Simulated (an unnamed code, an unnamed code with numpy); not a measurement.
# Electron–phonon renormalisation of the gap of MgI2, part 2 of 3

How does the gap of MgI2 change when the atoms vibrate?

unnamed code; DFT LDA, scalar-relativistic, plane waves, PAW; PAW set soft_1.

So far, highest frequency (cm⁻¹): step 5 (phonons) 267.

The database entry behind the starting cell has ideal inner coordinates that were not refined, so it need not match the best structure at ambient conditions.

### Step 7. Displaced supercell, sign 1

All modes are displaced at once by their r.m.s. amplitudes at 0 K with random signs.

input.yaml reads:

```yaml
crystal:
  lattice:
    - [12.4199997026, -1.0e-10, 0.0]
    - [-6.2099998512, 10.7560352575, 0.0]
    - [0.0, 0.0, 6.88]
  atoms:
    - { symbol: Mg, position: [0.0069817575, -0.0061168119, -0.0076214032] }
    - { symbol: Mg, position: [0.3268574877, 0.0039055914, -0.0032444171] }
    - { symbol: Mg, position: [0.6665608749, -0.0073053358, 0.007675077] }
    - { symbol: Mg, position: [0.0068063145, 0.3383521427, -0.0002871054] }
    - { symbol: Mg, position: [0.3336790268, 0.33731437, 0.0071152092] }
    - { symbol: Mg, position: [0.6619439835, 0.3359824627, 0.0047389622] }
    - { symbol: Mg, position: [-0.0008631649, 0.655521435, -0.0042168107] }
    - { symbol: Mg, position: [0.3341520057, 0.6657118127, 0.0010433888] }
    - { symbol: Mg, position: [0.6739901165, 0.6688999631, 0.0162771314] }
    - { symbol: I, position: [0.112595697, 0.2233339955, 0.236363874] }
    - { symbol: I, position: [0.4459710636, 0.2259681536, 0.2368925828] }
    - { symbol: I, position: [0.7691744591, 0.2207623713, 0.235242919] }
    - { symbol: I, position: [0.1056603269, 0.5503073141, 0.2359501478] }
    - { symbol: I, position: [0.4428790318, 0.5574346638, 0.2461735489] }
    - { symbol: I, position: [0.7835018517, 0.5582869942, 0.2301175354] }
    - { symbol: I, position: [0.1196785284, 0.8900408593, 0.2361201502] }
    - { symbol: I, position: [0.4412123521, 0.8908746122, 0.2341973062] }
    - { symbol: I, position: [0.7830428442, 0.8962837839, 0.2453538975] }
    - { symbol: I, position: [0.2228590178, 0.1080045567, 0.7665823072] }
    - { symbol: I, position: [0.551339323, 0.1134377639, 0.7631864113] }
    - { symbol: I, position: [0.8947752451, 0.1082699819, 0.7691364858] }
    - { symbol: I, position: [0.2206940599, 0.4476170427, 0.7529684258] }
    - { symbol: I, position: [0.5547539013, 0.4418888239, 0.7638971685] }
    - { symbol: I, position: [0.8905895027, 0.4458360902, 0.7491234882] }
    - { symbol: I, position: [0.2178605152, 0.7702797859, 0.7606265473] }
    - { symbol: I, position: [0.5530318454, 0.7728462363, 0.7674591537] }
    - { symbol: I, position: [0.8884444532, 0.7800082725, 0.7664941513] }
kpoints:
  mp_grid: { grid: [2, 2, 2] }
hamiltonian:
  xc: lda
  pseudopotentials: { kind: paw, paw: { folder: soft_1 }, xc_functional: pbe }
scf:
  occupations: { method: gaussian, width: 0.01 }
  n_extra_bands: 8
output:
  forces: true
  stress: true
  eigenvalues: true
  eigenstates:
    kpoints:
      - [0.0, 0.0, 0.0]
      - [0.587443517, 0.412556483, 0.684289362]
      - [0.0, 0.587443517, 0.684289362]
      - [0.587443517, 0.0, 0.315710638]
  write_density: true
  write_potential: true
  elf: true
  volumetric_format: npy
```

The run is started by

```bash
> dft run input.yaml --threads 4 --pin off --max-ram 10240MiB --backend cpu --events-out ev --progress --plain --runs-dir out
```

The job ended after 81 s (4 threads of Arm Neoverse V2, shared host; peak memory 4.5 GiB; 5.3 min of CPU time).

Numbers from this step:

* free energy: -149549.8406 eV
* pressure: -0.6121 GPa
* energy per atom: -5538.8830 eV

From the run's Fermi level; bands 1 to 198 are filled. Levels at the listed points:

```csv
k1,k2,k3,band 196 (eV),band 197 (eV),band 198 (eV),band 199 (eV),band 200 (eV),band 201 (eV)
0,0,0,-1.799,-1.756,-1.685,1.782,2.084,2.099
0.5874,0.4126,0.6843,-2.047,-1.987,-1.874,1.666,2.362,2.409
0,0.5874,0.6843,-2.022,-1.98,-1.911,1.647,2.369,2.416
0.5874,0,0.3157,-2.017,-1.971,-1.892,1.662,2.365,2.398
```

Force (size) by element, in eV/Å:

```csv
element,atoms,mean,spread (r.m.s.),least,largest
Mg,9,0.364,0.146,0.118,0.606
I,18,0.250,0.107,0.064,0.508
```

The atoms with the largest values:

```csv
atom,"x, y, z (Å)",force (eV/Å)
Mg2,"4.04, 0.04, -0.02","0.590, -0.136, -0.022"
I19,"2.10, 1.16, 5.27","-0.136, 0.290, -0.394"
Mg1,"0.12, -0.07, -0.05","-0.285, 0.196, 0.292"
Mg6,"6.13, 3.61, 0.03","0.276, -0.209, -0.256"
Mg4,"-2.02, 3.64, 0.00","-0.231, -0.312, -0.133"
Mg9,"4.22, 7.19, 0.11","-0.339, 0.060, -0.211"
I15,"6.26, 6.00, 1.58","-0.026, -0.046, 0.400"
I16,"-4.04, 9.57, 1.62","-0.277, -0.207, 0.188"
```

Electrostatic potential energy in the ab plane at fractional z = 0.001, with atoms of Mg within 0.2 Å of it. With pseudopotentials it is smooth inside the atoms' cores, unlike the true potential.

Ten even steps from '0' (-73 eV) to '9' (9 eV), each cell a mean:
```
03799999861148999999850037999999850
78999999987789999999875689999999875
99999999999999999999999999999999999
99999999999999999999999999999999999
99999999999999999999999999999999999
99999999999998999999999998999999999
66789999998645799999998645899999998
01689999984002799999984003899999972
04899999972026999999962137999999830
68999999986789999999987789999999865
99999999999999999999999999999999999
99999999999999999999999999999999999
99999999999999999999999999999999999
98899999999988999999999988999999999
43589999998634799999997436899999997
00589999984002799999961005899999971
15899999972137999999841158999999851
89999999987789999999877899999999877
99999999999999999999999999999999999
99999999999999999999999999999999999
99999999999999999999999999999999999
99999999999988999999999999999999999
65689999998535899999998656899999998
00589999972004899999984004899999973
```
Columns run along a (12.4 Å; values clipped at the 3rd and 97th percentile), rows up along b (12.4 Å). Atoms in or near the plane, at fractional coordinates: Mg at (0.01, 0.99), Mg at (0.33, 0.00), Mg at (0.67, 0.99), Mg at (0.01, 0.34), Mg at (0.33, 0.34), Mg at (0.66, 0.34), Mg at (0.00, 0.66), Mg at (0.33, 0.67), Mg at (0.67, 0.67).

ELF in the ab plane at fractional z = 0.001, with atoms of Mg within 0.2 Å of it. It is the smooth field of the valence electrons, not physical close to the nuclei.

Ten even steps from '0' (0.04) to '9' (0.47), each cell a mean:
```
45123333036541233332045451132221045
21367764001103677752013202555431013
13689753111125898632111124676422211
13576322342125774224663224553125753
13442235652124532258973223322368852
11112468763100013689863100014788742
23103555530244004666631354014554410
46302222204436112222105436012222015
44023222016452022222026551233332054
21466653002201455442001103678761034
14788642111124676422221125899742100
24786322453124663223653225875223432
24553235653123432257863224532235532
00002456652100013678862000012456531
45301343320355104555521453013333311
25401212105336012222025253011111025
53023333016551133332055540333331046
01467764001102566652012114777641001
23589742222124787532221236998522222
12576322453224664224542136873124652
12442236874223432257742135532268852
10012578873100013678642111124699853
24202555531354014444420242014566530
35402222115345012112105455012222115
```
Columns run along a (12.4 Å), rows up along b (12.4 Å). Atoms in or near the plane, at fractional coordinates: Mg at (0.01, 0.99), Mg at (0.33, 0.00), Mg at (0.67, 0.99), Mg at (0.01, 0.34), Mg at (0.33, 0.34), Mg at (0.66, 0.34), Mg at (0.00, 0.66), Mg at (0.33, 0.67), Mg at (0.67, 0.67).

Valence density in the ab plane at fractional z = 0.001, with atoms of Mg within 0.2 Å of it. It is the smooth field of the valence electrons, not physical close to the nuclei.

Ten steps, logarithmic in the rise over the least value, from '0' (0 e/Å³) to '9' (23 e/Å³), each cell a mean:
```
96100000027861000000048971000000048
30000000002100000000024300000000024
00000000000000000000000000000000000
00000000000000000000000000000000000
00000000000000000000000000000000000
00000000000000000000000000000000000
33100000000354100000000464100000000
97300000005997100000006995100000027
95100000017873000000027861000000159
30000000002210000000002200000000035
00000000000000000000000000000000000
00000000000000000000000000000000000
00000000000000000000000000000000000
00000000000000000000000000000000000
56300000000465100000002562000000002
98400000005996100000038983000000027
84000000016862000000048840000000047
10000000002100000000012100000000012
00000000000000000000000000000000000
00000000000000000000000000000000000
00000000000000000000000000000000000
00000000000000000000000000000000000
34200000001564000000000342000000000
98400000017995000000016984000000016
```
Columns run along a (12.4 Å), rows up along b (12.4 Å). Atoms in or near the plane, at fractional coordinates: Mg at (0.01, 0.99), Mg at (0.33, 0.00), Mg at (0.67, 0.99), Mg at (0.01, 0.34), Mg at (0.33, 0.34), Mg at (0.66, 0.34), Mg at (0.00, 0.66), Mg at (0.33, 0.67), Mg at (0.67, 0.67).

### Step 8. Thermal line, sign -1

The mirror configuration, which cancels the odd orders.

input.yaml reads:

```yaml
crystal:
  lattice:
    - [12.4199997026, -1.0e-10, 0.0]
    - [-6.2099998512, 10.7560352575, 0.0]
    - [0.0, 0.0, 6.88]
  atoms:
    - { symbol: Mg, position: [-0.0069817575, 0.0061168119, 0.0076214032] }
    - { symbol: Mg, position: [0.339809179, -0.0039055914, 0.0032444171] }
    - { symbol: Mg, position: [0.6667724584, 0.0073053358, -0.007675077] }
    - { symbol: Mg, position: [-0.0068063145, 0.328314524, 0.0002871054] }
    - { symbol: Mg, position: [0.3329876399, 0.3293522967, -0.0071152092] }
    - { symbol: Mg, position: [0.6713893498, 0.330684204, -0.0047389622] }
    - { symbol: Mg, position: [0.0008631649, 0.6778118983, 0.0042168107] }
    - { symbol: Mg, position: [0.332514661, 0.6676215206, -0.0010433888] }
    - { symbol: Mg, position: [0.6593432168, 0.6644333702, -0.0162771314] }
    - { symbol: I, position: [0.1096265253, 0.2211104489, 0.241291157] }
    - { symbol: I, position: [0.4429178253, 0.2184762909, 0.2407624482] }
    - { symbol: I, position: [0.7863810965, 0.2236820731, 0.242412112] }
    - { symbol: I, position: [0.1165618953, 0.560803797, 0.2417048832] }
    - { symbol: I, position: [0.446009857, 0.5536764473, 0.2314814821] }
    - { symbol: I, position: [0.7720537039, 0.5528241169, 0.2475374956] }
    - { symbol: I, position: [0.1025436938, 0.8877369185, 0.2415348808] }
    - { symbol: I, position: [0.4476765368, 0.8869031656, 0.2434577248] }
    - { symbol: I, position: [0.7725127113, 0.8814939939, 0.2323011335] }
    - { symbol: I, position: [0.2215854266, 0.1142176655, 0.7557626618] }
    - { symbol: I, position: [0.5597717881, 0.1087844583, 0.7591585577] }
    - { symbol: I, position: [0.8830025327, 0.1139522403, 0.7532084832] }
    - { symbol: I, position: [0.2237503845, 0.4412718462, 0.7693765432] }
    - { symbol: I, position: [0.5563572098, 0.447000065, 0.7584478005] }
    - { symbol: I, position: [0.8871882751, 0.4430527987, 0.7732214808] }
    - { symbol: I, position: [0.2265839292, 0.7852757697, 0.7617184217] }
    - { symbol: I, position: [0.5580792657, 0.7827093192, 0.7548858153] }
    - { symbol: I, position: [0.8893333246, 0.775547283, 0.7558508177] }
kpoints:
  mp_grid: { grid: [2, 2, 2] }
hamiltonian:
  xc: lda
  pseudopotentials: { kind: paw, paw: { folder: soft_1 }, xc_functional: pbe }
scf:
  occupations: { method: gaussian, width: 0.01 }
  n_extra_bands: 8
output:
  forces: true
  stress: true
  eigenvalues: true
  eigenstates:
    kpoints:
      - [0.0, 0.0, 0.0]
      - [0.587443517, 0.412556483, 0.684289362]
      - [0.0, 0.587443517, 0.684289362]
      - [0.587443517, 0.0, 0.315710638]
```

Elapsed: 75 s, on 4 threads; peak memory 4.1 GiB.

Numbers from this step:

* free energy: -149549.8470 eV
* pressure: -0.8736 GPa
* energy per atom: -5538.8832 eV

From the run's Fermi level; bands 1 to 198 are filled. Levels at the listed points:

```csv
k1,k2,k3,band 196 (eV),band 197 (eV),band 198 (eV),band 199 (eV),band 200 (eV),band 201 (eV)
0,0,0,-1.771,-1.727,-1.688,1.763,2.047,2.089
0.5874,0.4126,0.6843,-2.056,-1.98,-1.869,1.648,2.349,2.393
0,0.5874,0.6843,-2.054,-1.96,-1.85,1.655,2.362,2.376
0.5874,0,0.3157,-2.056,-1.965,-1.877,1.648,2.353,2.397
```

The run ends at a pressure of -0.87 GPa, with forces up to 0.51 eV/Å.

### Step 9. The gap's renormalisation

Each thermal configuration displaces all atoms of the supercell along all modes at once, with r.m.s. amplitudes and random signs, and is paired with its mirror image. A pair's edges are averaged and taken against the cell at rest. The pairs give the spread. Only the first pair of displaced runs is shown.

This step: DFT LDA, scalar-relativistic, plane waves, PAW; PAW set soft_1 (unnamed code with numpy post-processing).

This step gave:

```
gap at rest                : 3.376 eV
modes left out             : 0
atoms                      : 27
zero point renormalisation : -41.1 meV
Fröhlich term left out     : -119.1 meV at 0 K: isotropic Froehlich term of the waves longer than the supercell, not in the shifts above
```

Fixed cell; edges from the mean electrostatic potential; means over the degenerate sets; no Froehlich term for waves longer than the supercell; rows above 0 K are left out, by a rule for cells under 30 atoms. Renormalisation, by row:

```csv
T (K),pairs of lines,gap shift (meV),standard error (meV),valence edge (meV),conduction edge (meV),potential energy (meV/atom),harmonic value (meV/atom),pressure change (GPa)
0,4,-41.1,2.5,35.6,-5.5,10.58,10.48,0.15
```

### Step 10. Another volume, V/V0 0.985

A slightly different volume, for the modes' and the gap's change with it.

This step: DFT LDA, scalar-relativistic, plane waves, PAW; PAW set soft_1 (unnamed code).

System of this step: MgI2. It takes space group P-3m1 (No. 164, trigonal). Conventional cell: a = 4.119 Å, b = 4.119 Å, c = 6.845 Å, α = 90.00°, β = 90.00°, γ = 120.00°. Mg has 6 I at 2.89 Å nearest. Nearest to I lie 3 Mg at 2.89 Å. Farther neighbours and most contacts between anions are not listed.

input.yaml reads:

```yaml
crystal:
  lattice:
    - [4.1191955302, 0.0, 0.0]
    - [-2.0595977651, 3.5673279723, 0.0]
    - [0.0, 0.0, 6.8454265522]
  atoms:
    - { symbol: Mg, position: [0.0, 0.0, 0.0] }
    - { symbol: I, position: [0.3333333333, 0.6666666667, 0.2388275155] }
    - { symbol: I, position: [0.6666666667, 0.3333333333, 0.7611724845] }
kpoints:
  mp_grid: { grid: [6, 6, 4] }
hamiltonian:
  xc: lda
  pseudopotentials: { kind: paw, paw: { folder: soft_1 }, xc_functional: pbe }
scf:
  occupations: { method: fixed }
output:
  forces: true
  stress: true
  eigenvalues: true
relax:
  adjacent_minimum: "off"
  f_tol: 0.001
  max_steps: 60
  cell: { stress_tol: 0.01, fix: [volume] }
```

The job ended after 4.6 s (4 threads; peak memory 0.39 GiB).

Relaxation path:

```csv
step,energy less that of the first step (eV),largest force component (eV/Å),pressure (GPa),volume (Å³)
1,0.0000,0.0764,-0.45,100.59
2,-0.0005,0.0744,-0.82,100.59
3,-0.0015,0.0042,-0.63,100.59
4,-0.0015,0.0007,-0.60,100.59
5,-0.0016,0.0001,-0.59,100.59
6*,-0.0015,0.0001,-0.59,100.59
```

Relaxation steps marked * repeat the geometry before them on a plane-wave basis chosen anew for their cell, so energy and pressure can jump there.

The run keeps the 12 symmetry operations that it works with, so distortions that break them were not tested.

```csv
"conventional cell, symmetrised",before,after,change
a (Å),4.119,4.106,-0.3 %
b (Å),4.119,4.106,-0.3 %
c (Å),6.845,6.889,+0.6 %
volume (Å³/atom),33.53,33.53,+0.0 %
```

Final coordinates:

```
Mg I
1.0
     4.10607    0.00000    0.00000
    -2.05303    3.55596    0.00000
     0.00000    0.00000    6.88927
Mg I
1 2
Cartesian
  0.0000 0.0000 0.0000
  0.0000 2.3706 1.6548
  2.0530 1.1853 5.2344
```

This step gave:

| Quantity | Value |
| --- | --- |
| free energy | -16616.6893 eV |
| pressure | -0.5861 GPa |
| energy per atom | -5538.8964 eV |
| volume per atom | 33.53 Å³/atom |
| gap on the ground-state mesh | 3.458 eV |
| direct gap on the ground-state mesh | 3.619 eV |

The relaxation ends with a largest force component of 9.8e-5 eV/Å.

### Step 11. Band edges at this volume, V/V0 0.985

input.yaml reads:

```yaml
crystal:
  lattice:
    - [4.1060672191, 0.0, 0.0]
    - [-2.0530336095, 3.5559585214, 0.0]
    - [0.0, 0.0, 6.8892702368]
  atoms:
    - { symbol: Mg, position: [0.0, 0.0, 0.0] }
    - { symbol: I, position: [0.3333333333, 0.6666666667, 0.2402027286] }
    - { symbol: I, position: [0.6666666667, 0.3333333333, 0.7597972714] }
kpoints:
  mp_grid: { grid: [6, 6, 4] }
hamiltonian:
  xc: lda
  pseudopotentials: { kind: paw, paw: { folder: soft_1 }, xc_functional: pbe }
scf:
  occupations: { method: gaussian, width: 0.01 }
  n_extra_bands: 9
output:
  eigenvalues: true
  eigenstates:
    kpoints: [[0.0, 0.0, 0.0], [-0.470852161, 0.470852161, -0.315710638]]
checkpoint:
  read: start.run
  write: ck
  compress: false
  write_wavefunctions: false
  write_every: 100000
```

The job ended after 0.97 s (4 threads; peak memory 0.37 GiB).

From the run's Fermi level; bands 1 to 22 are filled. Levels at the listed points:

```csv
k1,k2,k3,band 20 (eV),band 21 (eV),band 22 (eV),band 23 (eV),band 24 (eV),band 25 (eV)
0,0,0,-1.733,-1.733,-1.729,1.89,2.979,4.999
-0.4709,0.4709,-0.3157,-2.994,-2.482,-2.304,1.698,3.333,4.186
```

At this level the gap is 3.46 eV on the k-mesh of the self-consistent run, which can miss the band edges.

### Step 12. Phonons, V/V0 0.985

input.yaml, the sections that differ from step 11:

```yaml
scf:
  occupations: { method: fixed }
output:
  eigenvalues: true
phonons:
  method: dfpt
  qmesh: [3, 3, 1]
  temperatures: { t_max: 1000, t_step: 50 }
  qpath:
    path:
      - [[0.0, 0.0, 0.0], [0.5, 0.0, 0.0], [0.33333333, 0.33333333, 0.0], [0.0, 0.0, 0.0], [0.0, 0.0, 0.5], [0.5, 0.0, 0.5], [0.33333333, 0.33333333, 0.5], [0.0, 0.0, 0.5]]
      - [[0.5, 0.0, 0.5], [0.5, 0.0, 0.0]]
      - [[0.33333333, 0.33333333, 0.5], [0.33333333, 0.33333333, 0.0]]
    npoints: 10
# crystal, kpoints, hamiltonian: as in step 11
# checkpoint: removed
```

The job ended after 55 s (4 threads; peak memory 0.83 GiB).

(Part 2 of 3 ends here.)

[Launcher and loader lines and one remark on files are left out of these logs.]

[Logs are printed without paths, hosts, clocks, repeated set-up lines and the standing remarks that a program may print on its own settings, such as how far it seeks lower states.]

[Hosts, paths, dates, database ids (printed as entryN), source tags and the programs' standing remarks are cut or masked in the printed files.]
